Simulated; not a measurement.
# The vacancy V_N in AlN (P6_3mc) at charge −1, part 2 of 2

One charge state (−1) of a vacancy in AlN (P6_3mc), run in a cell of 72 host atoms with 1 N taken out.

Plane-wave PAW DFT, r2SCAN; relaxation and single points of a defect supercell at fixed charge in a uniform background.

So far: Starting point; Relaxation, r2SCAN.

## 2. Relaxation, r2SCAN (continued)

Level of this step: plane-wave PAW DFT, r2SCAN; relaxation of all atoms of a defect supercell at fixed charge in a uniform background.

The steps of the relaxation:

```
step  energy less that of the first step (eV)  largest force component (eV/Å)
   1                                   0.0000                          2.5380
   2                                  -1.8751                          1.5068
   3                                  -2.3605                          1.3622
   4                                  -2.4398                          0.9992
   5                                  -2.5745                          0.0688
   6                                  -2.5796                          0.0636
   7                                  -2.5822                          0.0613
   8                                  -2.5838                          0.0368
   9                                  -2.5840                          0.0097
  10                                  -2.5840                          0.0097
```

The atoms that moved most (Å, from the sites as typed, ahead of the random displacement, the mean shift of all atoms taken out):

```
atom      dx      dy      dz  length
Al34   0.125  -0.072   0.051   0.154
Al57  -0.128   0.030  -0.041   0.138
Al26  -0.090   0.096  -0.040   0.137
Al33   0.063  -0.035   0.049   0.087
 N39  -0.039   0.022   0.069   0.082
 N59   0.033   0.011  -0.054   0.064
 N28   0.007  -0.034  -0.053   0.063
Al36  -0.014   0.008  -0.056   0.058
```

The largest force component ends at 0.0097 eV/Å, within the tolerance of 0.02 eV/Å. The energy fell by 2.58 eV, counted from the randomly displaced start.

The atoms nearest to the centre after the run:

```
atom  distance (Å)
Al34         1.764
Al57         1.782
Al26         1.790
Al33         1.857
Al36         3.018
 N35         3.033
 N58         3.070
 N63         3.072
 N27         3.074
 N32         3.077
 N42         3.098
 N11         3.102
```

## 3. Single point on the relaxed structure

The relaxed structure is kept and the sampling changed to a 2×2×2 shifted mesh. This run also reports how far each state near the gap is spread, and the spin density at the nuclei.

The sampling is now a 2×2×2 shifted mesh.

Input file qm1_M2.point/input.yaml:

```yaml
crystal:
  checkpoint: "../qm1_M2.relax.run"
  host: checkpoint
total_charge: -1
basis:
  ecutwfc: 500
  xc_grid: 2
hamiltonian:
  xc: r2scan
kpoints:
  mp_grid: { grid: [2, 2, 2], shift: [0.5, 0.5, 0.5] }
magnetization:
  spin_polarized: true
  initial_magnetization: 2
  spin_locking: { lock_magnetization: hard }
scf:
  occupations: { method: fermi_dirac, width: 0.01 }
  max_iter: 60
output:
  forces: true
  eigenvalues: true
  charged_corrections:
    epsilon: [4.48, 4.48, 4.71]
    static_epsilon: [8.13, 8.13, 9.66]
    defect_position: [0.555556, 0.444444, 0.440398]
  eigenstates: { localisation: true }
  populations: true
  efg: {}
checkpoint:
  read: "../qm1_M2.relax.run"
  write: "../qm1_M2.point.run"
  compress: false
  write_wavefunctions: false
  write_every: 100000
```

Started as:

```sh
$ dft run input.yaml --threads 4 --pin off --max-ram 7536MiB --backend cpu --events-out ev --progress --plain --runs-dir out
```

Numbers of over 12 decimals in the logs are rounded to 6 here.

What it wrote:

```text
[...]
crystal.checkpoint: the structure is that of <dir>, a `relax` run, at its step 10: its result, under r2scan at a charge of -1 e; 71 atoms read, 0 with a starting moment; crystal.structure_sha256 for this input is
[...]
Crystal: 71 atoms, lattice volume = 749.039 Å³
Basis set: ecut = 500 eV, 18913 PW (Γ), exchange–correlation on 144×144×150 points (8 copies of the dense FFT grid, shifted against one another)
Bands: 214, of which v1, the nominal top of the filled ones, is band 142 counted from 1 (141 counted from 0)
Symmetry: 1 space group operations
[...]
k-points: 4 of 8 (time reversal used)
[...]
Stability of the state it starts from, as read at its close in the collinear treatment: not read, because the mixer in use, unlike msr1, does not test its closes by its own steps (another_mixer); its run was given moments
Starting moments: Σ|m| = 2 μB on 71 of 71 sites; this step starts from the density that it was given
[...]
SCF iter  10: F=-33023.355928 eV  HF=-33023.355928 eV  |F-HF|=2.04e-10  |Δ(HF+E_count)|=   9.73e-9  Δρ=5.87e-7 (↑5.39e-7 ↓5.87e-7)  dr2=7.64e-9  dr2_τ=6.28e-11  dr2_m=2.39e-10  M=2.000 μB ∫|m|=2.175 μB  ethr=1.00e-11  ⟨swp⟩=3.0  Hψ=3732  notcnv=0
SCF 1 converged in 10 iterations: F = -33023.355928 eV  dr2 = 7.64e-9
[...]
this state was not tested for a lower state beside it, because the mixer in use, unlike msr1, does not test its closes by its own steps (another_mixer; see scf.mixing.algorithm and scf.lower_state_search)
SCF converged after 10 iterations
Magnetization: 2.0000 μB (143.0000 up, 141.0000 down)
Absolute magnetization: 2.1855 μB (∫|ρ↑−ρ↓|, with the PAW one-centre terms)
[...]
Per-site moments (μB) at R_I (Å): [(-0.000453091, 0.778517), (-0.000211364, 0.775758), (0.049976, 0.767676), [... 68 left out ...]
Free energy (F): -33023.355928 eV
[...]
Internal energy: -33023.355928 eV  (E = F + TS)
E sigma→0 (E₀):  -33023.355928 eV
Fermi energy:    10.961554 (↑ 10.961844, ↓ 9.403802) eV
[...]
--- Forces (eV/Å), atoms counted from 1 ---
  atom   1  Al     0.03188695    -0.00901057    -0.05171423
  atom   2  Al    -0.04859633     0.04839740    -0.01130124
  [... 23 atoms left out ...]
  atom  26  Al    -0.05059005    -0.02075283     0.00492360
  atom  27  N      0.04460417    -0.02649784     0.01789230
  [... 4 atoms left out ...]
  atom  32  N     -0.02978140     0.01746129     0.03305285
  atom  33  Al     0.01853392    -0.01871101    -0.01655797
  atom  34  Al     0.00389571    -0.00138743    -0.00923740
  atom  35  N     -0.03216516     0.01844466     0.02250168
  atom  36  Al     0.02163629    -0.01477713    -0.01574906
  [... 20 atoms left out ...]
  atom  57  Al    -0.01158283     0.05388606     0.01029683
  atom  58  N      0.03416714    -0.02065290     0.02752245
  [... 4 atoms left out ...]
  atom  63  N     -0.02610326     0.02005441     0.02892874
  [... 8 atoms left out ...]
  max |Σ_I F_I| component: 1.94e-2 eV/Å
--- PAW observables at the nuclei: V_zz in 10²¹ V/m², potentials from the cell's mean, atoms counted from 1 ---
  [... 50 lines on atoms farther from the defect left out ...]
  atom  26  Al V_zz =    -0.963577   η = 0.9574   by run symmetry: allowed
            electrostatic potential = -1230.631057 V   contact ρ = 10064.756906 e/Å³   contact ρ_s (e/Å³): all electrons +2.126625, valence +2.044921
  atom  27  N  V_zz =    +0.836995   η = 0.1875   by run symmetry: allowed
[...]
atom  32  N  V_zz =    +0.571885   η = 0.5943   by run symmetry: allowed
[...]
atom  33  Al V_zz =    +1.115524   η = 0.4892   by run symmetry: allowed
[...]
atom  34  Al V_zz =    +1.415585   η = 0.2575   by run symmetry: allowed
[...]
atom  35  N  V_zz =    +0.910587   η = 0.1364   by run symmetry: allowed
[...]
atom  36  Al V_zz =    +1.064832   η = 0.4179   by run symmetry: allowed
[...]
atom  57  Al V_zz =    -0.965900   η = 0.9537   by run symmetry: allowed
[...]
atom  58  N  V_zz =    +0.839600   η = 0.1896   by run symmetry: allowed
[...]
atom  63  N  V_zz =    +0.576188   η = 0.5904   by run symmetry: allowed
[...]
F Makov-Payne    = n/a  (the rows are of the electrons' constant alone; dft place-levels tells what screens the charge)
[...]
--- Band table (eV; the first three rows and the last of 8) ---
[...]
[... further k-points left out ...]
--- Löwdin populations: 71 sites ---
  site symbol       q [e]    m [muB]
     0     Al      1.8572     0.0006
     1     Al      1.8657     0.0061
  [... 23 atoms left out ...]
    25     Al      2.2276     0.2945
    26      N      6.0676     0.0146
  [... 4 atoms left out ...]
    31      N      6.0770     0.0366
    32     Al      2.2245     0.3388
    33     Al      2.2334     0.3096
    34      N      6.0664     0.0072
    35     Al      1.8944     0.0238
  [... 20 atoms left out ...]
    56     Al      2.2279     0.2941
    57      N      6.0676     0.0146
  [... 4 atoms left out ...]
    62      N      6.0769     0.0365
  [... 8 atoms left out ...]
  spilling = 0.009164 (of n_electrons = 284.000000)
```

Run time: 3.1 min. Hardware: 4 threads of Arm Neoverse V1, shared host; peak memory 4.5 GiB.

Under r2SCAN at a 2×2×2 shifted mesh the largest force component on this structure is 0.08 eV/Å.

From eigenstates.tsv, first k-point; energies on the run's zero. The participation number counts the atoms that a state is spread over, of 71; bands count from 0.

```
spin  band  energy (eV)  occupation  participation  largest share on  share
down   135        6.255        1.00           39.4               N42   0.04
down   136        6.406        1.00           43.8               N38   0.04
down   137        6.458        1.00           33.6               N38   0.07
down   138        6.477        1.00           34.9               N39   0.06
down   139        6.577        1.00           43.4               N38   0.04
down   140        7.345        1.00           12.0              Al34   0.14
down   141       11.517        0.00           13.6              Al33   0.16
down   142       11.680        0.00           13.4              Al26   0.15
down   143       11.797        0.00           12.8              Al34   0.17
down   144       12.798        0.00           66.2              Al69   0.02
down   145       12.844        0.00           66.3              Al30   0.02
  up   137        6.425        1.00           33.1               N38   0.09
  up   138        6.457        1.00           36.3               N11   0.05
  up   139        6.548        1.00           43.7               N66   0.03
  up   140        6.883        1.00           17.4              Al34   0.11
  up   141       10.113        1.00           10.4              Al57   0.17
  up   142       10.201        1.00           11.1              Al33   0.19
  up   143       11.503        0.00           13.1              Al26   0.13
  up   144       12.502        0.00           35.3              Al33   0.07
  up   145       12.787        0.00           66.0              Al56   0.03
  up   146       12.941        0.00           59.3               Al6   0.04
  up   147       12.977        0.00           63.3              Al33   0.03
```

Under r2SCAN at the first k-point of a 2×2×2 shifted mesh, the highest filled state is spin up, spread over 11 of 71 atoms, and the lowest empty one, 1.30 eV above it, is spin up, spread over 13 of 71 atoms.

Löwdin populations of the atoms near the centre, and their excess over far atoms of the same element, which can also hold differences between inequivalent host sites (the log counts sites from 0):

```
atom  distance from the centre (Å)  electrons  excess
Al34                          1.76      2.233   0.376
Al57                          1.78      2.228   0.370
Al26                          1.79      2.228   0.370
Al33                          1.86      2.225   0.367
Al36                          3.02      1.894   0.037
 N35                          3.03      6.066  -0.021
 N58                          3.07      6.068  -0.019
 N63                          3.07      6.077  -0.010
```

The largest moments in the atoms' spheres: N66 0.05, N39 0.05, N3 0.05, Al33 0.05, N59 0.05, N28 0.05 μB.

Contact couplings A = (2/3) μ0 ge μB gN μN ρs / (2S h), for each element's most abundant magnetic isotope:

```
atom  isotope  distance from the centre (Å)  contact spin density (e/Å³)  A (MHz)
Al33     27Al                          1.86                         2.35    202.6
Al26     27Al                          1.79                         2.13    183.7
Al57     27Al                          1.78                         2.12    182.9
Al34     27Al                          1.76                         1.46    125.7
Al18     27Al                          4.78                        0.285     24.6
 N39      14N                          3.14                        0.639     15.3
Al41     27Al                          4.78                        0.168     14.5
 N66      14N                          3.15                        0.603     14.4
Al10     27Al                          4.78                        0.167     14.4
  N3      14N                          3.16                        0.602     14.4
```

From the caveats of place-levels on the r2SCAN run of this state at a 2×2×2 shifted mesh, each cut to its opening words:

- charge −1 (2 μB): it parts from the run at its places by a charge that spreads by about 1.5 Å along one vector (1.4 Å or more is wide), by its potential at epsilon [4.48, 4.48, [...]
- charge −1 (2 μB): its displacements don't fall off away from the defect: farther atoms stand 0.013 Å off the host's places
- charge −1 (2 μB): flagged: stability check not made

## 4. Outcome

```
charge                                                                 : −1
total moment                                                           : 2.00 μB, locked in the input
energy gained in the first finished relaxation of this state as set up : 2.58 eV, from the randomly displaced start
largest displacement from the ideal sites                              : 0.15 Å
atoms nearest to the centre                                            : Al 1.76, Al 1.78, Al 1.79, Al 1.86, Al 3.02, N 3.03, N 3.07, N 3.07, N 3.07, N 3.08 Å
correction by place-levels, image charge and alignment (r2SCAN)        : 0.33 eV
highest filled state at the first k-point                              : spin up, spread over 11 of 71 atoms
lowest empty state at the first k-point                                : 1.30 eV above it, spin up, spread over 13 of 71 atoms
largest contact hyperfine coupling                                     : 203 MHz (27Al, Al33)
```

What this shows: At charge −1 the cell relaxes by 2.58 eV from its start (a figure that depends in part on that start) in its first finished relaxation; after the last one (r2SCAN) atoms stand up to 0.15 Å from the ideal sites; at the first k-point the highest filled state is spread over 11 of 71 atoms and the lowest empty one lies 1.30 eV above it. place-levels (r2SCAN) holds charge −1 at 2 μB (lowest) and 0 μB (0.14 eV over the lowest), and puts (0/−1) at 4.19 eV above the valence top, with a gap of 4.88 eV. The energy fell by 2.584 eV from the randomly displaced start; against the sites as typed, Al34 ends farthest off, by 0.15 Å, once the mean shift is taken out. Against a neutral run at the same places, place-levels reads the difference in charge as wide (1.53 Å where it is widest against the cell, wide from 1.40 Å); the carrier so read can be that of either run. Keep in mind: r2SCAN makes the gap too small and tends to spread out bound carriers.

[Logs are printed without paths, hosts, clocks, repeated set-up lines and the standing remarks that a program may print on its own settings, such as how far it seeks lower states.]

[Hosts, paths, dates, database ids (printed as entryN), source tags and the programs' standing remarks are cut or masked in the printed files.]

[A defect's name tells the site on which it was built; relaxed atoms can leave that site.]

[For some hosts the program warned that the k-mesh of the response run may be too coarse for force constants and the static dielectric constant; such warnings are not shown here.]
